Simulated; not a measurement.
**Cost against accuracy in the optics of MgI2**

How far do the settings move the optical read-outs of MgI2?

Program: an electronic-structure code. Level of theory: DFT, PBE, plane-wave PAW, default files, scalar-relativistic, independent-particle optical response without local fields. Results are calculated unless marked as measured.

### 1. Starting point

The cell holds 3 atoms: 2 I and 1 Mg. Its edges and angles: a = 4.140 Å, b = 4.140 Å, c = 30.680 Å, α = 90.0°, β = 90.0°, γ = 120.0°. It derives from MgI2. One layer cut from layered MgI2. Vacuum lies along c. The height across the vacuum is the one that the program set for its solve, not the one typed.

### 2. Relaxation

Spectra hang on bond lengths, so the cell is first brought to its minimum.

This step: DFT, PBE, plane-wave PAW, default files, scalar-relativistic, relaxation.

input.yaml reads:

```yaml
crystal:
  lattice:
    - [4.14, 0.0, 0.0]
    - [-2.07, 3.58534517, 0.0]
    - [0.0, 0.0, 19.44]
  atoms:
    - { symbol: I, position: [0.0, 0.0, 0.58847737] }
    - { symbol: I, position: [0.66666667, 0.33333333, 0.41152263] }
    - { symbol: Mg, position: [0.33333333, 0.66666667, 0.5] }
  periodic: [true, true, false]
kpoints:
  mp_grid: { grid: [8, 8, 1] }
scf:
  occupations: { method: fermi_dirac, width: 0.05 }
hamiltonian:
  xc: pbe
  pseudopotentials: { kind: paw }
output:
  forces: true
  stress: true
relax:
  f_tol: 0.02
  max_steps: 50
  cell: {}
```

The run is started by

```console
$ dft run input.yaml --threads 4 --pin off --max-ram 8192MiB --backend cpu --events-out ev --progress --plain --runs-dir out
```

Numbers of over 12 decimals in the logs are rounded to 6 here.

The program printed:

```text
[...]
F+E_penalty+E_count = -16952.81553271 eV   max|allowed force component| = 1.106e-3 eV/Å   (the final SCF, on the basis selected at the relaxed cell)
  cell:  # Å, volume = 468.7094 Å³
    - [4.200092, 0, 0]
    - [-2.100046, 3.637387, 0]
    - [0, 0, 30.680000]
  atoms:
    - { symbol: I, position: [-1.3740241915386052e-18, 0, 0.371435] }
    - { symbol: I, position: [0.666667, 0.333333, 0.262202] }
    - { symbol: Mg, position: [0.333333, 0.666667, 0.316819] }
[key lines of the parts left out:]
SCF converged after 7 iterations
Free energy (F): -16952.815533 eV
Fermi energy:    -4.618861 eV
P = ½ c Tr σ = 0.0446 N/m
```

Wall time 7.8 s (4 threads of Arm Neoverse V2, shared host); peak memory 0.76 GiB.

With the open boundary the program solves in a cell lengthened to 30.7 Å along the normal; volumes below are of that cell.

The steps of the relaxation:

```tsv
step	energy less that of the first step (eV)	largest force component (eV/Å)	volume (Å³)
1	0.0000	0.1154	455.39
2	-0.0075	0.1176	464.48
3	-0.0102	0.0377	464.99
4	-0.0114	0.0011	468.71
5*	-0.0116	0.0011	468.71
```

Relaxation steps marked * repeat the geometry before them on a plane-wave basis chosen anew for their cell, so energy and pressure can jump there.

The run keeps the 12 symmetry operations that it works with, so distortions that break them were not tested.

```tsv
cell as run	before	after	change
a (Å)	4.140	4.200	+1.5 %
b (Å)	4.140	4.200	+1.5 %
```

The atoms that moved most (Å, along periodic axes as changes of fractional coordinates times the final cell, across vacuum about the mean position):

```tsv
atom	dx	dy	dz	length
I1	0.000	0.000	-0.044	0.044
I2	0.000	0.000	0.044	0.044
```

Final coordinates:

```xyz
3
Lattice="4.2001 0.0000 0.0000 -2.1000 3.6374 0.0000 0.0000 0.0000 30.6800" Properties=species:S:1:pos:R:3
I     0.0000    0.0000   11.3956
I     2.1000    1.2125    8.0444
Mg    0.0000    2.4249    9.7200
```

The relaxation ends with a largest force component of 0.0011 eV/Å.

### 3. Spectrum

The spectrum is a sum over vertical transitions between filled and empty bands at the fixed density, so many empty bands are needed.

This step: DFT, PBE, plane-wave PAW, default files, scalar-relativistic, independent-particle optical response without local fields.

input.yaml reads:

```yaml
crystal:
  lattice:
    - [4.2000923368, 0.0, 0.0]
    - [-2.1000461684, 3.6373866619, 0.0]
    - [0.0, 0.0, 18.35]
  atoms:
    - { symbol: I, position: [0.0, 0.0, 0.5913148473] }
    - { symbol: I, position: [0.6666666667, 0.3333333333, 0.4086851527] }
    - { symbol: Mg, position: [0.3333333333, 0.6666666667, 0.5] }
kpoints:
  mp_grid: { grid: [7, 7, 1] }
scf:
  occupations: { method: fixed }
hamiltonian:
  xc: pbe
  pseudopotentials: { kind: paw }
output:
  optics:
    e_range: [0, 12]
    de: 0.05
    sigma: 0.05
    nscf_kmesh: { grid: [15, 15, 1] }
    bands: { spectra_wanted_up_to: 12 }
```

The program printed:

```text
[...]
Crystal: 3 atoms, lattice volume = 280.340 Å³
Basis set: ecut = 420 eV, 5407 PW (Γ)
Bands: 27, of which v1, the nominal top of the filled ones, is band 22 counted from 1 (21 counted from 0)
[...]
k-points: 8 of 49
[...]
SCF 1 converged in 9 iterations: F = -16952.815384 eV  dr2 = 3.62e-12
[...]
SCF converged after 9 iterations
Free energy (F): -16952.815384 eV
[...]
Fermi energy:    -2.351766 eV
[...]
(head of the table of spectra)
# eps_inf(xx yy zz) = 2.450763 2.450763 2.270100
# eps_inf_bands = all
# eps_inf_summed_bands(xx yy zz) = 2.415954 2.415954 2.235619
# eps_inf_completed(xx yy zz) = 2.450763 2.450763 2.270100
# k_sum = mesh_cells
# eps2_relative_error = 0.0017
# eps_inf_relative_error = 0.0039
# f_sum_n_eff(xx yy zz) = 17.578482 17.578482 17.597291 of n_electrons = 44.000000
# f_sum_n_eff_momentum_only(xx yy zz) = 13.796413 13.796413 13.773624
# n_bands = 58
# n_bands_set_by = photon_energy
# valid_up_to_ev = 16.554721
# evaluated_top_ev = 93.600000
# all_electron_strengths = true
# band_completion = completed
# lanczos_steps = 9
# wanted_up_to_ev = 12.000000
# change_inside_cells = 0.0005 (estimated)
```

Elapsed: 28 s, on 4 threads; peak memory 1.1 GiB.

Read-outs, printed or worked out from the files:

```
static polarisability along x                         : 2.118 Å
onset (0.5 % absorbance, or the direct gap if higher) : 3.996 eV
strongest absorbance peak                             : 7.306 eV
peak absorbance                                       : 22.81 %
least direct gap on the mesh                          : 3.996 eV
bands summed                                          : 58
spectra valid up to                                   : 16.55 eV
program's estimate of the k-sum error in Im epsilon   : 0.17 %
electrons in the f-sum                                : 17.58
```

The absorbance of the free sheet, E ∥ x or y has structure finer than the step of the table below, so its rows give means over 0.25 eV, whole bins alone (the curve runs from 0 to 12 eV). Peaks (eV: height): 5.300: 17.9, 5.900: 21.2, 6.450: 17.7, 7.300: 22.8, 8.000: 18.2.

The absorbance of the free sheet, E ∥ x or y by photon energy; means over each step:

```tsv
photon energy (eV)	absorbance of the free sheet, E ∥ x or y (%)
3.75	5.0e-4
4.00	1.44
4.25	2.68
4.50	3.05
4.75	6.45
5.00	12.1
5.25	15.5
5.50	9.83
5.75	13.4
6.00	18.0
6.25	13.9
6.50	16.4
6.75	15.6
7.00	17.2
7.25	21.3
7.50	15.9
7.75	14.6
8.00	17.0
8.25	13.9
8.50	11.3
8.75	9.24
9.00	7.30
9.25	5.85
9.50	6.19
9.75	6.74
10.00	6.87
10.25	7.01
10.50	6.45
10.75	6.89
11.00	5.19
11.25	4.69
11.50	4.10
11.75	3.63
```

### 4. Open boundary along the normal

A sheet's results per area should not hang on the cell's height; this step tests that.

Edit input.yaml of step 3 so:

```diff
@@ -9,2 +9,3 @@
     - { symbol: Mg, position: [0.3333333333, 0.6666666667, 0.5] }
+  periodic: [true, true, false]
 kpoints:
```

The program printed:

```text
[...]
Crystal: 3 atoms, lattice volume = 465.998 Å³
Basis set: ecut = 420 eV, 8975 PW (Γ)
Bands: 27, of which v1, the nominal top of the filled ones, is band 22 counted from 1 (21 counted from 0)
[...]
k-points: 8 of 49
[...]
SCF 1 converged in 8 iterations: F = -16952.815367 eV  dr2 = 6.38e-12
[...]
SCF converged after 8 iterations
Free energy (F): -16952.815367 eV
[...]
Fermi energy:    -6.459046 eV
[...]
(head of the table of spectra)
# eps_inf(xx yy zz) = 1.872764 1.872764 1.764073
# eps_inf_bands = all
# eps_inf_summed_bands(xx yy zz) = 1.852211 1.852211 1.743766
# eps_inf_completed(xx yy zz) = 1.872764 1.872764 1.764073
# k_sum = mesh_cells
# eps2_relative_error = 0.0018
# eps_inf_relative_error = 0.0042
# f_sum_n_eff(xx yy zz) = 17.681586 17.681586 17.705365 of n_electrons = 44.000000
# f_sum_n_eff_momentum_only(xx yy zz) = 13.830491 13.830491 13.813711
# n_bands = 68
# n_bands_set_by = photon_energy
# valid_up_to_ev = 17.147391
# evaluated_top_ev = 93.750000
# all_electron_strengths = true
# band_completion = completed
# lanczos_steps = 7
# wanted_up_to_ev = 12.000000
# change_inside_cells = 0.0002 (estimated)
```

The job ended after 51 s (4 threads; peak memory 1.6 GiB; 3.2 min of CPU time).

Read-outs, printed or worked out from the files:

```
strongest absorbance peak                           : 7.296 eV
peak absorbance                                     : 22.74 %
bands summed                                        : 68
spectra valid up to                                 : 17.15 eV
program's estimate of the k-sum error in Im epsilon : 0.18 %
electrons in the f-sum                              : 17.68
```

The absorbance of the free sheet has structure finer than the step of the table below, so its rows give means over 0.5 eV, whole bins alone (the curve runs from 0 to 12 eV). Peaks (eV: height): base run 5.30: 17.9, 5.90: 21.2, 6.45: 17.7, 7.30: 22.8, 8.00: 18.2; open boundary along the normal 5.30: 17.9, 5.90: 21.2, 6.45: 18.0, 7.30: 22.7, 7.90: 17.2.

The runs together. Absorbance of the free sheet against photon energy; means over each step:

```tsv
photon energy (eV)	base run (%)	open boundary along the normal (%)
3.5	0	0
4.0	1.38	1.38
4.5	3.17	3.17
5.0	12.1	12.1
5.5	11.6	11.6
6.0	16.4	16.4
6.5	15.7	15.7
7.0	17.6	17.8
7.5	16.9	16.7
8.0	15.9	16.1
8.5	11.5	11.2
9.0	7.37	7.19
9.5	6.28	6.65
10.0	6.97	7.02
10.5	6.59	6.34
11.0	5.46	5.44
11.5	4.13	4.22
```

The static polarisability stays at 2.12 Å, the least direct gap stays at 4.00 eV, the onset stays at 4.00 eV and the strongest peak hardly moves (7.306 to 7.296 eV), at 1.8 times the base run's time.

### 5. Scissors of 1 eV

A scissors shift moves all empty bands up rigidly, as a cheap stand-in for the quasiparticle correction.

Edit input.yaml of step 4 so:

```diff
@@ -9,3 +9,2 @@
     - { symbol: Mg, position: [0.3333333333, 0.6666666667, 0.5] }
-  periodic: [true, true, false]
 kpoints:
@@ -22,2 +21,3 @@
     sigma: 0.05
+    scissors: 1.0
     nscf_kmesh: { grid: [15, 15, 1] }
```

The program printed:

```text
[...]
Crystal: 3 atoms, lattice volume = 280.340 Å³
Basis set: ecut = 420 eV, 5407 PW (Γ)
Bands: 27, of which v1, the nominal top of the filled ones, is band 22 counted from 1 (21 counted from 0)
[...]
k-points: 8 of 49
[...]
SCF 1 converged in 9 iterations: F = -16952.815384 eV  dr2 = 3.62e-12
[...]
SCF converged after 9 iterations
Free energy (F): -16952.815384 eV
[...]
Fermi energy:    -2.351766 eV
[...]
(head of the table of spectra)
# eps_inf(xx yy zz) = 2.262641 2.262641 2.118723
# eps_inf_bands = all
# eps_inf_summed_bands(xx yy zz) = 2.224083 2.224083 2.080432
# eps_inf_completed(xx yy zz) = 2.262641 2.262641 2.118723
# k_sum = mesh_cells
# eps2_relative_error = 0.0017
# eps_inf_relative_error = 0.0039
# f_sum_n_eff(xx yy zz) = 16.882436 16.882436 16.900963 of n_electrons = 44.000000
# f_sum_n_eff_momentum_only(xx yy zz) = 13.532349 13.532349 13.511923
# n_bands = 53
# n_bands_set_by = photon_energy
# valid_up_to_ev = 16.641343
# evaluated_top_ev = 93.700000
# all_electron_strengths = true
# band_completion = completed
# lanczos_steps = 10
# wanted_up_to_ev = 12.000000
# change_inside_cells = 0.0008 (estimated)
```

Run time: 25 s. Hardware: 4 threads; peak memory 1.3 GiB; 98 s of CPU time.

Numbers from this step:

```
static polarisability along x                         : 1.844 Å
onset (0.5 % absorbance, or the direct gap if higher) : 4.996 eV
strongest absorbance peak                             : 8.305 eV
peak absorbance                                       : 25.02 %
least direct gap on the mesh                          : 4.996 eV
bands summed                                          : 53
spectra valid up to                                   : 16.64 eV
program's estimate of the k-sum error in Im epsilon   : 0.17 %
electrons in the f-sum                                : 16.88
```

The absorbance of the free sheet has structure finer than the step of the table below, so its rows give means over 0.5 eV, whole bins alone (the curve runs from 0 to 12 eV). Peaks (eV: height): base run 5.30: 17.9, 5.90: 21.2, 6.45: 17.7, 7.30: 22.8, 8.00: 18.2; scissors of 1 eV 6.30: 20.5, 6.90: 23.8, 7.45: 19.8, 8.30: 25.0, 9.00: 20.0.

The runs together. Table of absorbance of the free sheet by photon energy; means over each step:

```tsv
photon energy (eV)	base run (%)	scissors of 1 eV (%)
3.5	0	0
4.0	1.38	0
4.5	3.17	0
5.0	12.1	1.70
5.5	11.6	3.83
6.0	16.4	14.1
6.5	15.7	13.4
7.0	17.6	18.5
7.5	16.9	17.7
8.0	15.9	19.6
8.5	11.5	18.6
9.0	7.37	17.5
9.5	6.28	12.6
10.0	6.97	8.12
10.5	6.59	6.89
11.0	5.46	7.61
11.5	4.13	7.17
```

The static polarisability goes from 2.12 to 1.84 Å, the least direct gap goes from 4.00 to 5.00 eV, the onset goes from 4.00 to 5.00 eV and the strongest peak goes from 7.31 to 8.31 eV, at about the same cost.

### 6. Runs side by side

Times are for 4 threads of Arm Neoverse V2, shared host. The runs compared:

```tsv
no.	run	static polarisability along x (Å)	onset (0.5 % absorbance, or the direct gap if higher) (eV)	strongest absorbance peak (eV)	time	memory (GiB)
1	spectrum	2.118	3.996	7.306	28 s	1.1
2	open boundary along the normal	2.118	3.996	7.296	51 s	1.6
3	scissors of 1 eV	1.844	4.996	8.305	25 s	1.3
```

### 7. What came out

```json
{
  "static polarisability along x": "2.12 Å",
  "onset (0.5 % absorbance, or the direct gap if higher)": "4.00 eV",
  "strongest absorbance peak": "7.31 eV",
  "peak absorbance": "22.8 %"
}
```

The static polarisability moves most in “scissors of 1 eV” (-13 %). It changes by under 1 % in “open boundary along the normal”. In the base run the highest peak of the absorbance is 22.8 % of normally incident light, at 7.31 eV (E ∥ x, up to 12 eV). Across the runs of step 6 the static polarisability along x runs from 1.84 Å (scissors of 1 eV) to 2.12 Å (spectrum), while the wall time spans a factor of 2.0. Excitons and phonon-assisted transitions are missing, and so are local fields; PBE gaps are as a rule too small, which pulls the onset down and the polarisability up. In the base run ε includes the program's bounded estimate of what the bands above those summed add. Spin-orbit coupling is left out although heavy atoms are present. In the base run the cell is 18.4 Å high, and the in-plane polarisability is (ε − 1) times that height over 4π; a run in another cell uses its own height.

[Logs are printed without paths, hosts, clocks, repeated set-up lines and the standing remarks that a program may print on its own settings, such as how far it seeks lower states.]

[Hosts, paths, dates, database ids (printed as entryN), source tags and the programs' standing remarks are cut or masked in the printed files.]
